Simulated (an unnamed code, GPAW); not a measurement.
**VO2 (model structure): what the settings do to the optical spectrum**

Aim: to see which settings the spectrum of VO2 (model structure) depends on. The cell was made here by substitution or stacking, whether or not such a phase is known. The cell is first relaxed with the unnamed code.

Main program and level: GPAW 26.7.0; DFT, revPBE, plane-wave PAW (GPAW data sets), scalar-relativistic, RPA, optical limit.

Report form: the programs' logs are mostly left out.

### 1. Starting point

The cell holds 3 atoms: 1 V and 2 O. Cell: a = 2.571 Å, b = 2.571 Å, c = 28.578 Å, α = 90.0°, β = 90.0°, γ = 120.0°. All S replaced by O in a single layer of VS2. Vacuum lies along c. The height across the vacuum is the one that the program set for its solve, not the one typed.

### 2. Relaxation

The structure was built or cut out here, so it is relaxed before any spectrum is computed.

This step: DFT, revPBE, plane-wave PAW, default files, scalar-relativistic, relaxation (unnamed code).

Contents of input.yaml:

```yaml
crystal:
  lattice:
    - [2.5713309476, -2.9e-09, 0.0]
    - [-1.2856654713, 2.2268379236, 0.0]
    - [0.0, 0.0, 18.96166474]
  atoms:
    - { symbol: V, position: [0.0, 0.0, 0.5], spin: 2.0 }
    - { symbol: O, position: [0.3333333333, 0.6666666667, 0.56299323] }
    - { symbol: O, position: [0.3333333333, 0.6666666667, 0.43700677] }
  periodic: [true, true, false]
magnetization:
  spin_polarized: true
kpoints:
  mp_grid: { grid: [10, 10, 1] }
scf:
  occupations: { method: fermi_dirac, width: 0.05 }
hamiltonian:
  xc: revpbe
output:
  forces: true
  stress: true
  write_density: true
  write_potential: true
  elf: true
  volumetric_format: npy
relax:
  f_tol: 0.02
  max_steps: 50
  cell: {}
```

Run with:

```bash
dft run input.yaml --threads 1 --pin off --max-ram 4096MiB --backend cpu --events-out ev --progress --plain --runs-dir out
```

Wall time 73 s (1 thread of Arm Neoverse V2, shared host); peak memory 0.44 GiB.

With the open boundary the program solves in a cell lengthened to 28.6 Å along the normal; volumes below are of that cell.

The steps of the relaxation:

| step | energy less that of the first step (eV) | largest force component (eV/Å) | volume (Å³) |
| --- | --- | --- | --- |
| 1 | 0.0000 | 0.5619 | 163.63 |
| 2 | -0.4907 | 0.6610 | 179.98 |
| 3 | -0.5326 | 0.2855 | 184.66 |
| 4 | -0.5363 | 0.0117 | 186.12 |
| 5 | -0.5362 | 0.0002 | 186.24 |
| 6* | -0.5830 | 0.0070 | 186.24 |
| 7 | -0.5844 | 0.0009 | 187.91 |
| 8 | -0.5842 | 0.0002 | 188.11 |
| 9* | -0.5856 | 0.0001 | 188.11 |

Relaxation steps marked * repeat the geometry before them on a plane-wave basis chosen anew for their cell, so energy and pressure can jump there.

The run keeps the 12 symmetry operations that it works with, so distortions that break them were not tested.

| cell as run | before | after | change |
| --- | --- | --- | --- |
| a (Å) | 2.571 | 2.757 | +7.2 % |
| b (Å) | 2.571 | 2.757 | +7.2 % |

The atoms that moved most (Å, along periodic axes as changes of fractional coordinates times the final cell, across vacuum about the mean position):

| atom | dx | dy | dz | length |
| --- | --- | --- | --- | --- |
| O2 | 0.000 | 0.000 | -0.057 | 0.057 |
| O3 | 0.000 | 0.000 | 0.057 | 0.057 |

The relaxed structure:

```xyz
3
Lattice="2.7569 0.0000 0.0000 -1.3785 2.3875 0.0000 0.0000 0.0000 28.5778" Properties=species:S:1:pos:R:3
V     0.0000    0.0000    9.4808
O     0.0000    1.5917   10.6179
O     0.0000    1.5917    8.3437
```

The relaxation ends with a largest force component of 1.3e-4 eV/Å.

### 3. Ground state

First the ground state: is it a metal or has it a gap?

This step: DFT, revPBE, plane-wave PAW (GPAW data sets), scalar-relativistic, ground state (GPAW 26.7.0).

The cell differs from the one that the last finished run ended in (c 28.578 → 18.962 Å).

Contents of gs.py:

```python
from ase import Atoms
from ase.dft.bandgap import bandgap
from gpaw import GPAW, PW, FermiDirac

atoms = Atoms(['V', 'O', 'O'],
              cell=[[2.756903341519, -0.000000003080, 0.000000000000],
                    [-1.378451668092, 2.387548331074, 0.000000000000],
                    [0.000000000000, 0.000000000000, 18.961664740000]],
              scaled_positions=[[1.000000000000, 1.000000000000, 0.500000000000],
                                [0.333333333333, 0.666666666667, 0.559967629200],
                                [0.333333333333, 0.666666666667, 0.440032370800]],
              pbc=[True, True, False])
atoms.set_initial_magnetic_moments([2.0, 0.0, 0.0])
atoms.calc = GPAW(mode=PW(450), xc='revPBE', kpts={'size': (9, 9, 1), 'gamma': True},
                  occupations=FermiDirac(0.05), maxiter=150, txt='gs.txt')
print('energy (eV)', atoms.get_potential_energy())
print('Fermi level (eV)', atoms.calc.get_fermi_level())
print('valence electrons', atoms.calc.get_number_of_electrons())
print('gap (eV)', bandgap(atoms.calc, output=None)[0])
print('direct gap (eV)', bandgap(atoms.calc, direct=True, output=None)[0])
print('moments', atoms.get_magnetic_moments().round(3).tolist())
atoms.calc.write('gs.gpw')
```

Run with:

```bash
OMP_NUM_THREADS=1 python gs.py
```

Numbers from this step:

```
energy       : -22.19 eV
Fermi energy : -4.201 eV
electrons    : 25
site moments : 0.64, -0.009, -0.009 μB
```

There are states at the Fermi level within the smearing, so the occupations stay smeared and the carriers get a Drude term.

### 4. Bands for the response

The response needs many more empty bands than the density does.

This step: DFT, revPBE, plane-wave PAW (GPAW data sets), scalar-relativistic, bands at fixed density (GPAW 26.7.0).

Contents of nscf.py:

```python
from ase.dft.bandgap import bandgap
from gpaw import GPAW, FermiDirac

calc = GPAW('gs.gpw').fixed_density(kpts={'size': (32, 32, 1), 'gamma': True}, nbands=47, convergence={'bands': 41},
                                    occupations=FermiDirac(0.05), txt='nscf.txt')
print('gap (eV)', bandgap(calc, output=None)[0])
print('direct gap (eV)', bandgap(calc, direct=True, output=None)[0])
print('top band over the Fermi level (eV)', min(calc.get_eigenvalues(kpt=k)[40] for k in range(len(calc.get_ibz_k_points()))) - calc.get_fermi_level())
calc.write('full.gpw', mode='all')
```

Run with:

```bash
OMP_NUM_THREADS=1 python nscf.py
```

### 5. Dielectric function, RPA

Transitions between filled and empty bands, summed over the zone, give the optical response, so mesh, band count and broadening shape it.

The induced potential is part of this response.

This step: DFT, revPBE, plane-wave PAW (GPAW data sets), scalar-relativistic, RPA, optical limit (GPAW 26.7.0).

Contents of df.py:

```python
from gpaw.response.df import DielectricFunction

df = DielectricFunction('full.gpw', frequencies={'type': 'nonlinear', 'domega0': 0.03, 'omega2': 8},
                        ecut=50,
                        eta=0.15,
                        nbands=41,
                        truncation='2D',
                        rate=0.2,
                        txt='df.txt')
for direction in ['x', 'z']:
    df.get_polarizability(xc='RPA', direction=direction, filename=f'df_{direction}.csv')
```

Run with:

```bash
OMP_NUM_THREADS=1 python df.py
```

Numbers from this step:

| Item | Value |
| --- | --- |
| strongest absorbance peak | 5.846 eV |
| peak absorbance | 12.29 % |

The absorbance of the free sheet, E ∥ x has structure finer than the step of the table below, so its rows give means over 1 eV, whole bins alone (the curve runs from 0.619 to 19.9 eV). Peaks (eV: height): 2.5: 6.69, 5.9: 12.3.

Absorbance of the free sheet, E ∥ x against photon energy; means over each step:

| photon energy (eV) | absorbance of the free sheet, E ∥ x (%) |
| --- | --- |
| 2 | 4.42 |
| 3 | 4.20 |
| 4 | 4.88 |
| 5 | 8.34 |
| 6 | 11.7 |
| 7 | 9.75 |
| 8 | 5.00 |
| 9 | 2.17 |
| 10 | 1.51 |
| 11 | 2.49 |
| 12 | 2.98 |
| 13 | 3.33 |
| 14 | 3.48 |
| 15 | 2.53 |
| 16 | 2.60 |
| 17 | 2.85 |
| 18 | 3.81 |
| 19 | 5.49 |

### 6. Broadening, 0.5 eV

The broadening is typed; it stands in for lifetimes and for the finite mesh, and it sets peak heights.

Edit df.py of step 5 so:

```diff
@@ -4,3 +4,3 @@
                         ecut=50,
-                        eta=0.15,
+                        eta=0.5,
                         nbands=41,
@@ -9,3 +9,3 @@
                         txt='df.txt')
-for direction in ['x', 'z']:
+for direction in ['x']:
     df.get_polarizability(xc='RPA', direction=direction, filename=f'df_{direction}.csv')
```

Run with:

```bash
OMP_NUM_THREADS=1 python df.py
```

Read-outs, printed or worked out from the files:

```
strongest absorbance peak : 6.164 eV
peak absorbance           : 10.25 %
```

The runs together. Absorbance of the free sheet against photon energy; read off at these points:

| photon energy (eV) | base run (%) | broadening, 0.5 eV (%) |
| --- | --- | --- |
| 1.00 | 0.703 | 0.939 |
| 1.50 | 1.81 | 1.69 |
| 2.00 | 4.60 | 3.36 |
| 2.50 | 6.69 | 4.53 |
| 3.00 | 4.16 | 4.11 |
| 3.50 | 2.50 | 3.85 |
| 4.00 | 4.97 | 4.91 |
| 4.50 | 7.44 | 6.43 |
| 5.00 | 7.82 | 7.65 |
| 5.50 | 10.6 | 9.23 |
| 5.87 | 12.3 | 10.1 |
| 6.00 | 11.9 | 10.2 |
| 6.18 | 11.5 | 10.2 |
| 6.50 | 11.8 | 10.1 |
| 7.00 | 9.79 | 8.97 |
| 7.50 | 7.09 | 7.13 |
| 8.00 | 4.60 | 5.44 |
| 8.50 | 3.55 | 4.19 |
| 9.00 | 1.94 | 3.00 |
| 9.50 | 1.02 | 2.23 |
| 10.00 | 1.33 | 2.19 |
| 10.50 | 2.37 | 2.53 |
| 11.00 | 2.41 | 2.70 |
| 11.50 | 2.71 | 2.89 |
| 12.00 | 3.02 | 3.08 |
| 12.50 | 3.13 | 3.23 |
| 13.00 | 3.32 | 3.34 |
| 13.50 | 3.54 | 3.44 |
| 13.77 | 3.67 | 3.45 |
| 14.00 | 3.49 | 3.40 |
| 14.50 | 3.08 | 3.13 |
| 15.00 | 2.41 | 2.82 |
| 15.50 | 2.37 | 2.74 |
| 16.00 | 2.56 | 2.82 |
| 16.50 | 2.75 | 2.94 |
| 17.00 | 2.71 | 3.10 |
| 17.50 | 3.22 | 3.45 |
| 18.00 | 3.74 | 3.94 |
| 18.50 | 4.72 | 4.61 |
| 19.00 | 5.47 | 5.28 |
| 19.50 | 6.19 | 5.88 |

The strongest peak goes from 5.85 to 6.16 eV.

### 7. Local-field cutoff, 15 eV

The size of the dielectric matrix is changed.

Contents of df.py:

```python
from gpaw.response.df import DielectricFunction

df = DielectricFunction('full.gpw', frequencies={'type': 'nonlinear', 'domega0': 0.03, 'omega2': 8},
                        ecut=15,
                        eta=0.15,
                        nbands=41,
                        truncation='2D',
                        rate=0.2,
                        txt='df.txt')
for direction in ['z']:
    df.get_polarizability(xc='RPA', direction=direction, filename=f'df_{direction}.csv')
```

Run with:

```bash
OMP_NUM_THREADS=1 python df.py
```

The local-field cutoff is low, so local fields may not be converged.

The runs together. The Im polarisability per area by photon energy; read off at these points:

| photon energy (eV) | base run (Å) | local-field cutoff, 15 eV (Å) |
| --- | --- | --- |
| 1.00 | 0.00236 | 0.00220 |
| 1.50 | 0.0165 | 0.0153 |
| 2.00 | 0.0142 | 0.0124 |
| 2.50 | 0.00587 | 0.00464 |
| 3.00 | 0.00651 | 0.00652 |
| 3.50 | 0.0150 | 0.0176 |
| 4.00 | 0.0178 | 0.0201 |
| 4.50 | 0.0158 | 0.0181 |
| 5.00 | 0.0103 | 0.0115 |
| 5.50 | 0.00651 | 0.00718 |
| 6.00 | 0.00874 | 0.00996 |
| 6.50 | 0.00880 | 0.0101 |
| 7.00 | 0.0131 | 0.0147 |
| 7.50 | 0.0426 | 0.0425 |
| 8.00 | 0.0310 | 0.0297 |
| 8.50 | 0.0300 | 0.0303 |
| 9.00 | 0.0309 | 0.0308 |
| 9.50 | 0.0427 | 0.0412 |
| 10.00 | 0.0450 | 0.0414 |
| 10.50 | 0.0408 | 0.0365 |
| 11.00 | 0.0498 | 0.0483 |
| 11.50 | 0.0784 | 0.0876 |
| 12.00 | 0.144 | 0.183 |
| 12.50 | 0.194 | 0.270 |
| 13.00 | 0.239 | 0.323 |
| 13.43 | 0.297 | 0.358 |
| 13.50 | 0.306 | 0.349 |
| 13.86 | 0.362 | 0.250 |
| 14.00 | 0.334 | 0.199 |
| 14.50 | 0.172 | 0.125 |
| 15.00 | 0.137 | 0.121 |
| 15.50 | 0.120 | 0.115 |
| 16.00 | 0.111 | 0.109 |
| 16.50 | 0.110 | 0.109 |
| 17.00 | 0.124 | 0.123 |
| 17.50 | 0.140 | 0.136 |
| 18.00 | 0.139 | 0.141 |
| 18.27 | 0.152 | 0.153 |
| 18.50 | 0.151 | 0.152 |
| 19.00 | 0.125 | 0.133 |
| 19.50 | 0.122 | 0.134 |

### 8. Another setting tried

In this try the input is made faulty on purpose, to show what that does.

Contents of df.py:

```python
from gpaw.response.df import DielectricFunction

df = DielectricFunction('full.gpw', frequencies={'type': 'nonlinear', 'domega0': 0.03, 'omega2': 8},
                        ecut=50,
                        eta=0.15,
                        nbands=41,
                        truncation='2D',
                        rate=0.2,
                        txt='df.txt')
for direction in ['w']:
    df.get_polarizability(xc='RPA', direction=direction, filename=f'df_{direction}.csv')
```

Run with:

```bash
OMP_NUM_THREADS=1 python df.py
```

The run ended with an error.

The fault put into the input: a direction that is no axis.

The base run's input doesn't have this fault.

### 9. Carrier damping, 0.4 eV

The carriers' scattering rate is a typed number in the Drude term.

Edit df.py of step 8 so:

```diff
@@ -7,5 +7,5 @@
                         truncation='2D',
-                        rate=0.2,
+                        rate=0.4,
                         txt='df.txt')
-for direction in ['w']:
+for direction in ['x']:
     df.get_polarizability(xc='RPA', direction=direction, filename=f'df_{direction}.csv')
```

Run with:

```bash
OMP_NUM_THREADS=1 python df.py
```

Read-outs, printed or worked out from the files:

```
strongest absorbance peak : 5.846 eV
peak absorbance           : 12.30 %
```

The runs together. Absorbance of the free sheet against photon energy; read off at these points:

| photon energy (eV) | base run (%) | carrier damping, 0.4 eV (%) |
| --- | --- | --- |
| 1.00 | 0.703 | - |
| 1.50 | 1.81 | 2.00 |
| 2.00 | 4.60 | 4.72 |
| 2.50 | 6.69 | 6.76 |
| 3.00 | 4.16 | 4.22 |
| 3.50 | 2.50 | 2.55 |
| 4.00 | 4.97 | 5.00 |
| 4.50 | 7.44 | 7.47 |
| 5.00 | 7.82 | 7.84 |
| 5.50 | 10.6 | 10.6 |
| 5.87 | 12.3 | 12.3 |
| 6.00 | 11.9 | 11.9 |
| 6.50 | 11.8 | 11.8 |
| 7.00 | 9.79 | 9.80 |
| 7.50 | 7.09 | 7.10 |
| 8.00 | 4.60 | 4.61 |
| 8.50 | 3.55 | 3.55 |
| 9.00 | 1.94 | 1.95 |
| 9.50 | 1.02 | 1.02 |
| 10.00 | 1.33 | 1.33 |
| 10.50 | 2.37 | 2.37 |
| 11.00 | 2.41 | 2.42 |
| 11.50 | 2.71 | 2.71 |
| 12.00 | 3.02 | 3.03 |
| 12.50 | 3.13 | 3.13 |
| 13.00 | 3.32 | 3.32 |
| 13.50 | 3.54 | 3.54 |
| 13.77 | 3.67 | 3.67 |
| 14.00 | 3.49 | 3.49 |
| 14.50 | 3.08 | 3.08 |
| 15.00 | 2.41 | 2.41 |
| 15.50 | 2.37 | 2.37 |
| 16.00 | 2.56 | 2.57 |
| 16.50 | 2.75 | 2.75 |
| 17.00 | 2.71 | 2.72 |
| 17.50 | 3.22 | 3.22 |
| 18.00 | 3.74 | 3.74 |
| 18.50 | 4.72 | 4.72 |
| 19.00 | 5.47 | 5.47 |
| 19.50 | 6.19 | 6.19 |

The strongest peak stays at 5.85 eV.

### 10. Fewer bands

Transitions reach only as high as the empty bands summed, and the bands left out also lower the static response.

Edit df.py of step 9 so:

```diff
@@ -5,5 +5,5 @@
                         eta=0.15,
-                        nbands=41,
+                        nbands=22,
                         truncation='2D',
-                        rate=0.4,
+                        rate=0.2,
                         txt='df.txt')
```

Run with:

```bash
OMP_NUM_THREADS=1 python df.py
```

This step gave:

```
strongest absorbance peak : 5.851 eV
peak absorbance           : 12.42 %
```

The runs together. Absorbance of the free sheet against photon energy; read off at these points:

| photon energy (eV) | base run (%) | fewer bands (%) |
| --- | --- | --- |
| 1.00 | 0.703 | 0.701 |
| 1.50 | 1.81 | 1.79 |
| 2.00 | 4.60 | 4.57 |
| 2.50 | 6.69 | 6.68 |
| 3.00 | 4.16 | 4.18 |
| 3.50 | 2.50 | 2.52 |
| 4.00 | 4.97 | 4.99 |
| 4.50 | 7.44 | 7.49 |
| 5.00 | 7.82 | 7.88 |
| 5.50 | 10.6 | 10.7 |
| 5.87 | 12.3 | 12.4 |
| 6.00 | 11.9 | 12.0 |
| 6.50 | 11.8 | - |
| 7.00 | 9.79 | - |
| 7.50 | 7.09 | - |
| 8.00 | 4.60 | - |
| 8.50 | 3.55 | - |
| 9.00 | 1.94 | - |
| 9.50 | 1.02 | - |
| 10.00 | 1.33 | - |
| 10.50 | 2.37 | - |
| 11.00 | 2.41 | - |
| 11.50 | 2.71 | - |
| 12.00 | 3.02 | - |
| 12.50 | 3.13 | - |
| 13.00 | 3.32 | - |
| 13.50 | 3.54 | - |
| 13.77 | 3.67 | - |
| 14.00 | 3.49 | - |
| 14.50 | 3.08 | - |
| 15.00 | 2.41 | - |
| 15.50 | 2.37 | - |
| 16.00 | 2.56 | - |
| 16.50 | 2.75 | - |
| 17.00 | 2.71 | - |
| 17.50 | 3.22 | - |
| 18.00 | 3.74 | - |
| 18.50 | 4.72 | - |
| 19.00 | 5.47 | - |
| 19.50 | 6.19 | - |

Against step 5 (now bands 22), the peak absorbance goes from 12.3 % to 12.4 %.

### 11. Summary of results

```yaml
strongest_absorbance_peak: 5.85 eV
peak_absorbance: 12.3 %
```

What this shows: In the base run the highest peak of the absorbance, the carriers’ rise at the lowest energies apart, is 12.3 % of normally incident light, at 5.85 eV (E ∥ x, up to 20 eV). The carriers' damping of 0.2 eV is typed, not computed; it shapes the response at the lowest energies. The magnetic state comes from one start and need not be the lowest. The sum runs over mesh points, so small or evenly spaced maxima can still be ripples of the mesh. GPAW gives the polarisability directly, with the Coulomb interaction cut off across the sheet. In this version of GPAW the matrix elements of the optical limit are incomplete, which can lower ε − 1 by up to a tenth where first-row anions or d states rule, and shift it by more in d metals. GPAW's carrier term has the form −ωp²/(ω + i·rate)², which damps like twice the rate and fails at low energy, so the curves leave the lowest energies out.

[Machine, clock and banner lines and Python warnings are left out of the logs.]

[Logs are printed without paths, hosts, clocks, repeated set-up lines and the standing remarks that a program may print on its own settings, such as how far it seeks lower states.]

[Hosts, paths, dates, database ids (printed as entryN), source tags and the programs' standing remarks are cut or masked in the printed files.]
